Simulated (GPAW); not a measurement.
# Dielectric function of trigonal selenium with a bootstrap long-range exchange-correlation kernel, field in the xy plane

Trigonal selenium, the phase with space group P3₁21, is built of helical chains running along the c axis. It is birefringent and transmits infrared light, so anyone designing an optical element from it needs the refractive index for a field across the chains. The random-phase approximation (RPA) gives that index without the attraction between the excited electron and the hole it leaves behind. A kernel −α/q² restores part of this attraction. How much does it raise the dielectric function at zero frequency, and how much at a photon energy below the absorption edge? The answer is a shift within one model; the index that comes out with it is not accurate enough for optical design.

The first attempt below goes wrong at one step; the error is found and corrected further on.

## From the Dyson equation to a closed form

Let χ₀ be the response of independent particles and v̄ the Coulomb interaction without its long-range term v₀ = 4π/q². In atomic units, where α is a pure number,

χ̄ = χ₀ + χ₀(v̄ + f_xc)χ̄,  ε = 1 − v₀χ̄₀₀

The first approximation is to let f_xc = −α/q² act only on the head of the matrix, the element with both reciprocal-lattice vectors zero. For the heads it then holds exactly that

1/χ̄ = 1/χ̄_RPA − f_xc

and therefore

ε − 1 = (ε_RPA − 1) / [1 − (α/4π)(ε_RPA − 1)]

The strength comes from the bootstrap condition f_xc = ε⁻¹(0)/χ₀(0), an ansatz that ties the kernel to the screening it produces:

α/4π = 1 / [ε(0)(ε_IP(0) − 1)]

Here ε_IP is the independent-particle constant, without local fields. With x = ε_RPA(0) − 1 and x₀ = ε_IP(0) − 1, the two relations combine to

x₀ε² − (x + x₀ + xx₀)ε + x = 0

The product of the roots is x/x₀, which is below one here, so the smaller root would be a dielectric constant below one. The larger root is the physical one. If local fields are neglected in the bootstrap condition, x₀ = x and the equation shortens to (ε − 1)² = xε.

| quantity | symbol | value | unit | origin |
| --- | --- | --- | --- | --- |
| origin of the cell | cell | measured (diffraction) | – | structure |
| k-point mesh of the calculation | k | 12×12×12 | – | setting of the run |
| cutoff for local fields | E_LF | 80 | eV | setting of the run |
| Lorentzian broadening of the spectrum | η | 0.1 | eV | setting of the run |
| least direct gap on the mesh, scissors shift included | E_g^dir | 1.624 | eV | computed [1] |
| scissors shift in both calculations | Δ | 0.5 | eV | chosen condition |
| static RPA dielectric constant with local fields | ε_RPA(0) | 8.316 | – | computed [2] |
| photon energy below the edge | E_b | 1.144 | eV | chosen condition |
| RPA ε₁ there | ε_RPA(E_b) | 9.480 | – | computed [2] |
| static constant without local fields (independent particles) | ε_IP(0) | 9.936 | – | computed [2] |

[1] Computed: GPAW 26.7.0, DFT, LDA, plane-wave PAW (GPAW data sets), scalar-relativistic, bands on a dense mesh at fixed density.

[2] Computed: GPAW 26.7.0, DFT, LDA, plane-wave PAW (GPAW data sets), scalar-relativistic, linear-response TDDFT, optical limit.

## Zero frequency

"Static" here means the electronic response with the nuclei held fixed. The two susceptibilities, apart from the factor 4π, are

x = 8.316 − 1 = 7.316

x₀ = 9.936 − 1 = 8.936

The short form, with x₀ = x, gives

ε⁽¹⁾(0) = 1 + x/2 + √(x²/4 + x) = 1 + 7.316/2 + √20.70 = 1 + 7.316/2 + 4.549 = 9.207

Keeping x₀ requires the linear coefficient

b = x + x₀ + xx₀ = 7.316 + 8.936 + 7.316 × 8.936 = 81.63

and then

ε(0) = [b + √(b² − 4xx₀)] / (2x₀)

√(b² − 4xx₀) = √(81.63² − 261.5) = √6402 = 80.01

ε(0) = (81.63 + 80.01) / (2 × 8.936) = 9.044

The rise over the RPA and the strength of the kernel follow:

δε = 9.044 − 8.316 = 0.728

α = 4π / [ε(0)x₀] = 4π / (9.044 × 8.936) = 0.155

## Below the edge, first attempt

The chosen photon energy, 1.144 eV, lies 0.480 eV below the least direct gap. A second approximation enters: the static α is kept at this energy. The small imaginary part that the broadening gives ε_RPA is dropped, since it would change the real part only in second order.

The relation between the heads holds at every frequency. Putting f_xc = α/q² into it gives

ε(E_b) = 1 + (ε_RPA(E_b) − 1) / [1 + (α/4π)(ε_RPA(E_b) − 1)]

ε(E_b) = 1 + (9.480 − 1) / [1 + 0.155 × (9.480 − 1)/(4π)] = 8.677

## The check that fails

This value is lower than the RPA value of 9.480 at the same energy, although the same kernel raised the static constant. It is also lower than the static 9.044, whereas the electronic ε₁ of a transparent medium must increase with frequency.

The fault is the sign of the kernel, which was entered as +α/q². That describes an electron and a hole that repel each other. They attract, so f_xc is negative and the response grows. With f_xc = −α/q² the denominator carries a minus sign:

0.155 × (9.480 − 1) = 1.314;  1.314/(4π) = 0.1046

ε(E_b) = 1 + (9.480 − 1) / (1 − 0.1046) = 1 + (9.480 − 1)/0.8954 = 10.47

The rise at this energy is 10.47 − 9.480 = 0.99. With absorption neglected, the refractive index in this model, which is not a value to design with, is

n(E_b) = √10.47 = 3.236

## Does the kernel bind an exciton?

A bound exciton would appear as a pole of ε below the edge, where the denominator vanishes. This requires ε_RPA to reach

ε_c = 1 + 4π/α = 1 + 4π/0.155 = 82.1

At a three-dimensional band edge ε_RPA has a cusp but stays finite, and the value at 1.144 eV is far below this threshold. The kernel therefore shifts strength to lower energy without binding a pair. Even a larger static α could not produce a series of bound states, so this model is unsuited to the exciton lines of selenium.

| step | symbol | value | unit |
| --- | --- | --- | --- |
| static RPA susceptibility | x | 7.316 | – |
| independent-particle susceptibility | x_0 | 8.936 | – |
| static constant, bootstrap with ε₀ ≈ ε_RPA | ε^(1)(0) | 9.207 | – |
| linear coefficient of the quadratic | b | 81.63 | – |
| static constant, bootstrap with ε₀ kept | ε(0) | 9.044 | – |
| strength of the kernel | α | 0.155 | – |
| rise over the RPA | δε | 0.728 | – |
| ε₁ at the chosen energy with the kernel | ε(E_b) | 10.47 | – |
| refractive index there | n(E_b) | 3.236 | – |
| RPA ε₁ needed for a bound exciton | ε_c | 82.1 | – |

## Against the full matrix solution

| quantity | estimate | reference | unit | estimate less reference |
| --- | --- | --- | --- | --- |
| static constant, against the full matrix solution with the kernel on all reciprocal-lattice vectors | 9.044 | 9.055 (a) | – | −0.011 (−0.1 %) |
| static constant with ε₀ ≈ ε_RPA, same reference | 9.207 | 9.055 (a) | – | +0.15 (+1.7 %) |
| rise over the RPA | 0.728 | 0.739 (a) | – | −0.011 (−1.5 %) |
| ε₁ below the edge | 10.47 | 10.48 (a) | – | −0.010 (−0.1 %) |

(a) Full calculation, as in [2].

The reference is a fuller calculation, not a measurement. It starts from the same LDA bands and scissors shift, so it tests the reduction to the head and not the bootstrap kernel itself.

The static estimate is low by 0.011, or 1.5 % of the rise. The full solution also carries the kernel on the finite reciprocal-lattice vectors, where it opposes the Coulomb repulsion and weakens the local fields. That raises ε, which is the direction of the miss. Local fields lower the constant from 9.936 to 8.316, so weakening them by roughly one per cent would be enough. This cause is argued from sign and size. Below the edge the two values agree to within about the rounding.

The short form does worse: its excess of 0.15 is about a fifth of the rise. Local fields are strong for a field across the chains, and replacing x₀ by the smaller x makes the kernel too strong.

Within this model the kernel raises the dielectric function by about 9 % at zero frequency and about 10 % at 1.144 eV. That does not bring it closer to experiment. For a field across the chains, the dielectric function that follows from measured near-infrared indices lies below even the RPA result, and the kernel adds to the excess. The close agreement with the full matrix solution cannot reveal this, because both start from the same RPA input.

## The input that limits the accuracy

For the dielectric constant the limiting input is the RPA response, which inherits the errors of the LDA bands and of the chosen scissors shift. With the shift of 0.5 eV the least direct gap is 1.624 eV, still smaller than the measured optical gap, and too small a gap raises ε. How much of the excess over experiment this explains is not tested here. The response also includes only a limited number of empty bands, and convergence with that number is not shown. Multiplying out the closed form and inserting the bootstrap α gives the static rise as

δε = (x/x₀)(1 − 1/ε(0))

An error common to x and x₀ cancels in the ratio. Take ten per cent as an example, not as an estimate of the actual error: if both are wrong by that much, the rise changes by only about one per cent, while the dielectric constant itself moves by about 0.7, as much as the whole effect of the kernel. The steadiness of the rise concerns this input alone. Any error of the bootstrap condition comes on top, and nothing here measures it.

Below the edge the cancellation is less complete, because a misplaced gap changes ε_RPA(E_b) more than it changes the static constants. At fixed α the rise there grows slightly faster than the square of ε_RPA(E_b) − 1, so an extra error of five per cent in that quantity changes the rise by about 0.1.

Wall times in the study that this comes from, which may hold more runs than are used here (GPAW, LDA, Se, 3 atoms, cutoff 500 eV), all on 1 thread of Arm Neoverse V2, shared host:

| run | k-mesh | local-field cutoff | runs | wall time |
| --- | --- | --- | --- | --- |
| SCF | 6×6×5 | – | 1 | 31 s |
| states at fixed density | 12×12×12 | – | 1 | 11 min |
| dielectric function | 12×12×12 | 80 eV | 2 | 91 to 92 s each |

Each time is that of one step. Some steps read the files of earlier runs, which need not all be listed here.

[Starting structures of one or more of these runs were taken from the Crystallography Open Database.]
